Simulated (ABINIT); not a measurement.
## InP (F-43m): G0W0 in ABINIT against the wavefunction cutoff in GW

Wanted: the cheapest wavefunction cutoff in GW that holds the gap of InP (F-43m).

Method: PBE and many-body steps on it, plane waves, in ABINIT 10.8.3.

The database entry behind the starting cell differs from later determinations by our own check (0.1 to 0.3 % short, probably kX units), so it need not match the best structure at ambient conditions.

## 1. The structure

The structure is cubic, space group F-43m (No. 216). The conventional cell has a = 5.861 Å, b = 5.861 Å, c = 5.861 Å, α = 90.00°, β = 90.00°, γ = 90.00°. In has 4 P at 2.54 Å nearest. Nearest to P lie 4 In at 2.54 Å. Farther neighbours are not listed.

The cell and positions come from the Crystallography Open Database and are kept as given unless a step says otherwise.

## 2. Screening, 4×4×4 mesh, 29 bands, screening to 106.1 eV

This step: ABINIT 10.8.3; RPA screening on PBE, plane waves, norm-conserving pseudopotentials.

The RPA dielectric matrix is built and inverted for each q.

Contents of run.abi:

```
acell 3*1.0 Angstrom
rprim 
  -0.000000000000 2.930500000000 2.930500000000
  2.930500000000 -0.000000000000 2.930500000000
  2.930500000000 2.930500000000 -0.000000000000
ntypat 2
znucl 49 15
natom 2
typat 1 2
xred 
  0.000000000000 0.000000000000 0.000000000000
  0.250000000000 0.250000000000 0.250000000000
pp_dirpath "pseudos"
pseudos "In.upf, P.upf"
ecut 31
ngkpt 4 4 4
nshiftk 1
shiftk 0 0 0
kptopt 1
chksymbreak 0
istwfk *1
occopt 1
irdwfk 1
optdriver 3
nband 29
ecuteps 3.9
inclvkb 2
awtr 1
symchi 1
ecutwfn 9.3
indata_prefix "in"
outdata_prefix "out"
tmpdata_prefix "tmp"
```

Launch:

```sh
> OMP_NUM_THREADS=1 mpirun -n 4 abinit run.abi > log
```

What it wrote:

```text
.Version 10.8.3 of ABINIT. v10.8.2 released Aug 2026.

 Symmetries : space group F-4 3 m (#216); Bravais cF (face-center cubic)
[... echo of the input left out ...]
== DATASET  1 ==================================================================
-   mpi_nproc: 4, omp_nthreads: 1 (-1 if OMP is not activated)

--- !DatasetInfo
iteration_state: {dtset: 1, }
dimensions: {natom: 2, nkpt: 8, mband: 29, nsppol: 1, nspinor: 1, nspden: 1, mpw: 477, }
cutoff_energies: {ecut:   9.3, pawecutdg:  -1.0, }
electrons: {nelect:   1.80000000E+01, charge:   0.00000000E+00, occopt:   1.00000000E+00, tsmear:   1.00000000E-02, }

 SCREENING: Calculation of the susceptibility and dielectric matrices

 Based on a program developped by R.W. Godby, V. Olevano, G. Onida, and L. Reining.
 Incorporated in ABINIT by V. Olevano, G.-M. Rignanese, and M. Torrent.
.Using double precision arithmetic ; gwpc =  8

[... cell and pseudopotentials left out ...]
--------------------------------------------------------------------------------

 ==== K-mesh for the wavefunctions ====
 Number of points in the irreducible wedge :     8
[... list of points left out ...]
 Together with 24 symmetry operations and time-reversal symmetry
 yields    64 points in the full Brillouin Zone.

 ==== Q-mesh for the screening function ====
 Number of points in the irreducible wedge :     8
[... list of points left out ...]
 Together with 24 symmetry operations and time-reversal symmetry
 yields    64 points in the full Brillouin Zone.

 setmesh: FFT mesh size selected  =    18x   18x   18
          total number of points  =         5832

 vcoul_init : cutoff-mode = AUXILIARY_FUNCTION
 q-points for optical limit:   1
     1)      0.000010    0.000020    0.000030

- screening: taking advantage of time-reversal symmetry
- Maximum band index for partially occupied states nbvw = 9
- Remaining bands to be divided among processors   nbcw = 20
- Number of bands treated by each node ~5

 Number of electrons calculated from density =   17.2785; Expected =   18.0000
 average of density, n =  0.050869
 r_s =    1.6742
 omega_plasma =   21.7562 [eV]

 calculating chi0 at frequencies [eV] :
  1    0.000000E+00    0.000000E+00
  2    0.000000E+00    2.175620E+01

--------------------------------------------------------------------------------
  q-point number  1        q = ( 0.000000, 0.000000, 0.000000) [r.l.u.]
--------------------------------------------------------------------------------
[... chi0 elements left out ...]
 For q-point:  0.000010 0.000020 0.000030
  dielectric constant =  42.5001
  dielectric constant without local fields =  45.1762

  Average fulfillment of the sum rule on Im[epsilon] for q-point    1 :     32.71  [%]
[... wings left out ...]
  q-point number  2        q = ( 0.250000, 0.000000, 0.000000) [r.l.u.]
--------------------------------------------------------------------------------
[... chi0 elements left out ...]
  Average fulfillment of the sum rule on Im[epsilon] for q-point    2 :     55.91  [%]

 [... 6 further q-points ...]
```

Run time: 3.6 s. Hardware: 4 MPI ranks of Arm Neoverse V1, shared host; peak memory 0.27 GiB.

Numbers from this step:

```yaml
eps_infinity_with_local_fields_on_this_mesh_along_the_program_s_q_direction: 42.50
the_same_without_local_fields: 45.18
plasma_frequency: 21.76 eV
plane_waves_in_the_screening_matrix: 137
```

Local fields lower ε∞ by 6 %. On a Γ-centred mesh this coarse the value itself is usually too large, while a short band sum pulls it down.

## 3. 9.3 Ha

This step: G0W0 on PBE, plane waves, norm-conserving pseudopotentials.

Changes to run.abi since step 2:

```diff
@@ -23,8 +23,15 @@
 irdwfk 1
-optdriver 3
+optdriver 4
 nband 29
+gwcalctyp 0
+ecutsigx 9.3
+symsigma 1
+nkptgw 1
+kptgw 
+  0.0000000000 0.0000000000 0.0000000000
+bdgw 
+  7 13
 ecuteps 3.9
-inclvkb 2
-awtr 1
-symchi 1
+irdscr 1
+ppmodel 1
 ecutwfn 9.3
```

What it wrote:

```text
.Version 10.8.3 of ABINIT. v10.8.2 released Aug 2026.

 Symmetries : space group F-4 3 m (#216); Bravais cF (face-center cubic)
[... echo of the input left out ...]
== DATASET  1 ==================================================================
-   mpi_nproc: 4, omp_nthreads: 1 (-1 if OMP is not activated)

--- !DatasetInfo
iteration_state: {dtset: 1, }
dimensions: {natom: 2, nkpt: 8, mband: 29, nsppol: 1, nspinor: 1, nspden: 1, mpw: 477, }
cutoff_energies: {ecut:   9.3, pawecutdg:  -1.0, }
electrons: {nelect:   1.80000000E+01, charge:   0.00000000E+00, occopt:   1.00000000E+00, tsmear:   1.00000000E-02, }

 SIGMA: Calculation of the GW corrections

 Based on a program developped by R.W. Godby, V. Olevano, G. Onida, and L. Reining.
 Incorporated in ABINIT by V. Olevano, G.-M. Rignanese, and M. Torrent.
.Using double precision arithmetic ; gwpc =  8

[... cell and pseudopotentials left out ...]
--------------------------------------------------------------------------------

 ==== K-mesh for the wavefunctions ====
 Number of points in the irreducible wedge :     8
[... list of points left out ...]
 Together with 24 symmetry operations and time-reversal symmetry
 yields    64 points in the full Brillouin Zone.

 ==== Q-mesh for screening function ====
 Number of points in the irreducible wedge :     8
[... list of points left out ...]
 Together with 24 symmetry operations and time-reversal symmetry
 yields    64 points in the full Brillouin Zone.

 vcoul_init : cutoff-mode = AUXILIARY_FUNCTION
 q-points for optical limit:   1
     1)      0.000010    0.000020    0.000030
 setmesh: FFT mesh size selected  =    24x   24x   24
          total number of points  =        13824

 Number of electrons calculated from density =   17.2785; Expected =   18.0000
 average of density, n =  0.050869
 r_s =    1.6742
 omega_plasma =   21.7562 [eV]

 === KS Band Gaps ===
  >>>> For spin  1
   Minimum direct gap =   0.7094 [eV], located at k-point      :   0.0000  0.0000  0.0000
   Fundamental gap    =   0.7094 [eV], Top of valence bands at :   0.0000  0.0000  0.0000
                                       Bottom of conduction at :   0.0000  0.0000  0.0000
 SIGMA fundamental parameters:
 PLASMON POLE MODEL  1
 number of plane-waves for SigmaX                  459
 number of plane-waves for SigmaC and W            137
 number of plane-waves for wavefunctions           459
 number of bands                                    29
 number of independent spin polarizations            1
 number of spinorial components                      1
 number of k-points in IBZ                           8
 number of q-points in IBZ                           8
 number of symmetry operations                      24
 number of k-points in BZ                           64
 number of q-points in BZ                           64
 number of frequencies for dSigma/dE                 9
 frequency step for dSigma/dE [eV]                0.25
 number of omega for Sigma on real axis              0
 max omega for Sigma on real axis  [eV]           0.00
 zcut for avoiding poles [eV]                     0.10

 EPSILON^-1 parameters (SCR file):
 dimension of the eps^-1 matrix on file            137
 dimension of the eps^-1 matrix used               137
 number of plane-waves for wavefunctions           459
 number of bands                                    29
 number of q-points in IBZ                           8
 number of frequencies                               2
 number of real frequencies                          1
 number of imag frequencies                          1

 matrix elements of self-energy operator (all in [eV])

 Perturbative Calculation

--- !SelfEnergy_ee
iteration_state: {dtset: 1, }
kpoint     : [   0.000,    0.000,    0.000, ]
spin       : 1
KS_gap     :    0.709
QP_gap     :    1.039
Delta_QP_KS:    0.329
data: !SigmaeeData |
     Band     E0 <VxcDFT>   SigX SigC(E0)      Z dSigC/dE  Sig(E)    E-E0       E
        7   4.474 -12.240 -13.843   1.956   0.774  -0.293 -11.967   0.273   4.746
        8   4.474 -12.240 -13.843   1.956   0.774  -0.293 -11.967   0.273   4.746
        9   4.474 -12.240 -13.843   1.956   0.774  -0.293 -11.967   0.273   4.746
       10   5.183 -11.350  -7.546  -3.040   0.788  -0.268 -10.748   0.602   5.785
       11   8.562 -10.221  -6.369  -3.263   0.793  -0.260  -9.754   0.467   9.029
       12   8.562 -10.221  -6.369  -3.263   0.793  -0.260  -9.754   0.467   9.029
       13   8.562 -10.221  -6.369  -3.263   0.793  -0.260  -9.754   0.467   9.029

== END DATASET(S) ==============================================================
================================================================================

 -outvars: echo values of variables after computation  --------
           etotal      0.0000000000E+00
            nband          29
             nkpt           8
          spgroup         216
 [... the other variables as echoed above ...]

 Calculation completed.
```

Run time: 2.7 s. Hardware: 4 MPI ranks; peak memory 0.08 GiB; 10 s of CPU time.

This step gave:

| Item | Value |
| --- | --- |
| G0W0 gap on the points computed | 1.039 eV |
| starting gap on the mesh | 0.7094 eV |
| k of the valence top | 0, 0, 0 |
| k of the conduction bottom | 0, 0, 0 |
| Z at the valence top | 0.774 |
| Z at the conduction bottom | 0.788 |
| least direct G0W0 gap on the computed points | 1.039 eV |

## 4. Screening, 4×4×4 mesh, 29 bands, screening to 106.1 eV

This step: RPA screening on PBE, plane waves, norm-conserving pseudopotentials.

Changes to run.abi since step 3:

```diff
@@ -23,16 +23,9 @@
 irdwfk 1
-optdriver 4
+optdriver 3
 nband 29
-gwcalctyp 0
-ecutsigx 9.3
-symsigma 1
-nkptgw 1
-kptgw 
-  0.0000000000 0.0000000000 0.0000000000
-bdgw 
-  7 13
 ecuteps 3.9
-irdscr 1
-ppmodel 1
-ecutwfn 9.3
+inclvkb 2
+awtr 1
+symchi 1
+ecutwfn 15.5
 indata_prefix "in"
```

What it wrote:

```text
.Version 10.8.3 of ABINIT. v10.8.2 released Aug 2026.

 Symmetries : space group F-4 3 m (#216); Bravais cF (face-center cubic)
[... echo of the input left out ...]
== DATASET  1 ==================================================================
-   mpi_nproc: 4, omp_nthreads: 1 (-1 if OMP is not activated)

--- !DatasetInfo
iteration_state: {dtset: 1, }
dimensions: {natom: 2, nkpt: 8, mband: 29, nsppol: 1, nspinor: 1, nspden: 1, mpw: 998, }
cutoff_energies: {ecut:  15.5, pawecutdg:  -1.0, }
electrons: {nelect:   1.80000000E+01, charge:   0.00000000E+00, occopt:   1.00000000E+00, tsmear:   1.00000000E-02, }

 SCREENING: Calculation of the susceptibility and dielectric matrices

 Based on a program developped by R.W. Godby, V. Olevano, G. Onida, and L. Reining.
 Incorporated in ABINIT by V. Olevano, G.-M. Rignanese, and M. Torrent.
.Using double precision arithmetic ; gwpc =  8

[... cell and pseudopotentials left out ...]
--------------------------------------------------------------------------------

 ==== K-mesh for the wavefunctions ====
 Number of points in the irreducible wedge :     8
[... list of points left out ...]
 Together with 24 symmetry operations and time-reversal symmetry
 yields    64 points in the full Brillouin Zone.

 ==== Q-mesh for the screening function ====
 Number of points in the irreducible wedge :     8
[... list of points left out ...]
 Together with 24 symmetry operations and time-reversal symmetry
 yields    64 points in the full Brillouin Zone.

 setmesh: FFT mesh size selected  =    24x   24x   24
          total number of points  =        13824

 vcoul_init : cutoff-mode = AUXILIARY_FUNCTION
 q-points for optical limit:   1
     1)      0.000010    0.000020    0.000030

- screening: taking advantage of time-reversal symmetry
- Maximum band index for partially occupied states nbvw = 9
- Remaining bands to be divided among processors   nbcw = 20
- Number of bands treated by each node ~5

 Number of electrons calculated from density =   17.9243; Expected =   18.0000
 average of density, n =  0.052770
 r_s =    1.6539
 omega_plasma =   22.1590 [eV]

 calculating chi0 at frequencies [eV] :
  1    0.000000E+00    0.000000E+00
  2    0.000000E+00    2.215901E+01

--------------------------------------------------------------------------------
  q-point number  1        q = ( 0.000000, 0.000000, 0.000000) [r.l.u.]
--------------------------------------------------------------------------------
[... chi0 elements left out ...]
 For q-point:  0.000010 0.000020 0.000030
  dielectric constant =  42.4989
  dielectric constant without local fields =  45.1693

  Average fulfillment of the sum rule on Im[epsilon] for q-point    1 :     32.35  [%]
[... wings left out ...]
  q-point number  2        q = ( 0.250000, 0.000000, 0.000000) [r.l.u.]
--------------------------------------------------------------------------------
[... chi0 elements left out ...]
  Average fulfillment of the sum rule on Im[epsilon] for q-point    2 :     53.47  [%]

 [... 6 further q-points ...]
```

The job ended after 4.7 s (4 MPI ranks; peak memory 0.35 GiB; 18 s of CPU time).

Numbers from this step:

```yaml
eps_infinity_with_local_fields_on_this_mesh_along_the_program_s_q_direction: 42.50
the_same_without_local_fields: 45.17
plasma_frequency: 22.16 eV
plane_waves_in_the_screening_matrix: 137
```

## 5. 15.5 Ha

The self-energy is evaluated for the states that the input lists, and the levels follow from it, in one-shot runs by the linearised quasiparticle equation.

This step: G0W0 on PBE, plane waves, norm-conserving pseudopotentials.

Changes to run.abi since step 4:

```diff
@@ -23,8 +23,15 @@
 irdwfk 1
-optdriver 3
+optdriver 4
 nband 29
+gwcalctyp 0
+ecutsigx 15.5
+symsigma 1
+nkptgw 1
+kptgw 
+  0.0000000000 0.0000000000 0.0000000000
+bdgw 
+  7 13
 ecuteps 3.9
-inclvkb 2
-awtr 1
-symchi 1
+irdscr 1
+ppmodel 1
 ecutwfn 15.5
```

What it wrote:

```text
.Version 10.8.3 of ABINIT. v10.8.2 released Aug 2026.

 Symmetries : space group F-4 3 m (#216); Bravais cF (face-center cubic)
[... echo of the input left out ...]
== DATASET  1 ==================================================================
-   mpi_nproc: 4, omp_nthreads: 1 (-1 if OMP is not activated)

--- !DatasetInfo
iteration_state: {dtset: 1, }
dimensions: {natom: 2, nkpt: 8, mband: 29, nsppol: 1, nspinor: 1, nspden: 1, mpw: 998, }
cutoff_energies: {ecut:  15.5, pawecutdg:  -1.0, }
electrons: {nelect:   1.80000000E+01, charge:   0.00000000E+00, occopt:   1.00000000E+00, tsmear:   1.00000000E-02, }

 SIGMA: Calculation of the GW corrections

 Based on a program developped by R.W. Godby, V. Olevano, G. Onida, and L. Reining.
 Incorporated in ABINIT by V. Olevano, G.-M. Rignanese, and M. Torrent.
.Using double precision arithmetic ; gwpc =  8

[... cell and pseudopotentials left out ...]
--------------------------------------------------------------------------------

 ==== K-mesh for the wavefunctions ====
 Number of points in the irreducible wedge :     8
[... list of points left out ...]
 Together with 24 symmetry operations and time-reversal symmetry
 yields    64 points in the full Brillouin Zone.

 ==== Q-mesh for screening function ====
 Number of points in the irreducible wedge :     8
[... list of points left out ...]
 Together with 24 symmetry operations and time-reversal symmetry
 yields    64 points in the full Brillouin Zone.

 vcoul_init : cutoff-mode = AUXILIARY_FUNCTION
 q-points for optical limit:   1
     1)      0.000010    0.000020    0.000030
 setmesh: FFT mesh size selected  =    27x   27x   27
          total number of points  =        19683

 Number of electrons calculated from density =   17.9243; Expected =   18.0000
[...]
number of q-points in BZ                           64
 number of frequencies for dSigma/dE                 9
 frequency step for dSigma/dE [eV]                0.25
 number of omega for Sigma on real axis              0
 max omega for Sigma on real axis  [eV]           0.00
 zcut for avoiding poles [eV]                     0.10

 EPSILON^-1 parameters (SCR file):
 dimension of the eps^-1 matrix on file            137
 dimension of the eps^-1 matrix used               137
 number of plane-waves for wavefunctions           965
 number of bands                                    29
 number of q-points in IBZ                           8
 number of frequencies                               2
 number of real frequencies                          1
 number of imag frequencies                          1

 matrix elements of self-energy operator (all in [eV])

 Perturbative Calculation

--- !SelfEnergy_ee
iteration_state: {dtset: 1, }
kpoint     : [   0.000,    0.000,    0.000, ]
spin       : 1
KS_gap     :    0.709
QP_gap     :    1.008
Delta_QP_KS:    0.298
data: !SigmaeeData |
     Band     E0 <VxcDFT>   SigX SigC(E0)      Z dSigC/dE  Sig(E)    E-E0       E
        7   4.474 -12.504 -14.126   1.987   0.773  -0.294 -12.222   0.282   4.756
        8   4.474 -12.504 -14.126   1.987   0.773  -0.294 -12.222   0.282   4.756
        9   4.474 -12.504 -14.126   1.987   0.773  -0.294 -12.222   0.282   4.756
       10   5.183 -11.280  -7.496  -3.048   0.788  -0.269 -10.700   0.580   5.763
       11   8.562 -10.221  -6.364  -3.270   0.795  -0.259  -9.754   0.466   9.028
       12   8.562 -10.221  -6.364  -3.270   0.795  -0.259  -9.754   0.466   9.028
       13   8.562 -10.221  -6.364  -3.270   0.795  -0.259  -9.754   0.466   9.028

== END DATASET(S) ==============================================================
================================================================================

 -outvars: echo values of variables after computation  --------
           etotal      0.0000000000E+00
            nband          29
             nkpt           8
          spgroup         216
 [... the other variables as echoed above ...]

 Calculation completed.
```

Elapsed: 2.8 s, on 4 MPI ranks; peak memory 0.09 GiB.

This step gave:

| Property | Result |
| --- | --- |
| G0W0 gap on the points computed | 1.007 eV |
| starting gap on the mesh | 0.7094 eV |
| k of the valence top | 0, 0, 0 |
| k of the conduction bottom | 0, 0, 0 |
| Z at the valence top | 0.773 |
| Z at the conduction bottom | 0.788 |
| least direct G0W0 gap on the computed points | 1.007 eV |

The gap on the mesh goes from 0.71 eV to 1.01 eV, a correction of +0.30 eV.

## 6. Screening, 4×4×4 mesh, 29 bands, screening to 106.1 eV

This step: RPA screening on PBE, plane waves, norm-conserving pseudopotentials.

Changes to run.abi since step 5:

```diff
@@ -23,16 +23,9 @@
 irdwfk 1
-optdriver 4
+optdriver 3
 nband 29
-gwcalctyp 0
-ecutsigx 15.5
-symsigma 1
-nkptgw 1
-kptgw 
-  0.0000000000 0.0000000000 0.0000000000
-bdgw 
-  7 13
 ecuteps 3.9
-irdscr 1
-ppmodel 1
-ecutwfn 15.5
+inclvkb 2
+awtr 1
+symchi 1
+ecutwfn 23.2
 indata_prefix "in"
```

What it wrote:

```text
.Version 10.8.3 of ABINIT. v10.8.2 released Aug 2026.

 Symmetries : space group F-4 3 m (#216); Bravais cF (face-center cubic)
[... echo of the input left out ...]
== DATASET  1 ==================================================================
-   mpi_nproc: 4, omp_nthreads: 1 (-1 if OMP is not activated)

--- !DatasetInfo
iteration_state: {dtset: 1, }
dimensions: {natom: 2, nkpt: 8, mband: 29, nsppol: 1, nspinor: 1, nspden: 1, mpw: 1837, }
cutoff_energies: {ecut:  23.2, pawecutdg:  -1.0, }
[...]
--------------------------------------------------------------------------------
[... chi0 elements left out ...]
 For q-point:  0.000010 0.000020 0.000030
  dielectric constant =  42.4684
  dielectric constant without local fields =  45.1367

  Average fulfillment of the sum rule on Im[epsilon] for q-point    1 :     32.38  [%]
[... wings left out ...]
  q-point number  2        q = ( 0.250000, 0.000000, 0.000000) [r.l.u.]
--------------------------------------------------------------------------------
[... chi0 elements left out ...]
  Average fulfillment of the sum rule on Im[epsilon] for q-point    2 :     53.42  [%]

 [... 6 further q-points ...]
```

Wall time 4.8 s (4 MPI ranks); peak memory 0.37 GiB; 19 s of CPU time.

Numbers from this step:

```
ε∞ with local fields, on this mesh, along the program's q direction : 42.47
the same without local fields                                       : 45.14
plasma frequency                                                    : 22.20 eV
plane waves in the screening matrix                                 : 137
```

(Part 1 of 2 ends here.)

[Paths, hosts, dates, memory and timing lines, banners, echoed tables and standing remarks are left out of the program output.]

[Logs are printed without paths, hosts, clocks, repeated set-up lines and the standing remarks that a program may print on its own settings, such as how far it seeks lower states.]

[Runs of the session that timed out or met a known fault of the program may be left out.]

[Hosts, paths, dates, database ids (printed as entryN), source tags and the programs' standing remarks are cut or masked in the printed files.]

[G0W0 gaps are taken among the corrected bands and points alone; a level outside them can change the order at an edge.]

[Where the unnamed code stands beside ABINIT at settings called matched, ABINIT's density can come from a denser mesh and the files from another edition; pairs whose starting gaps differed by over 0.03 eV were left out, so agreement reads better than it is.]
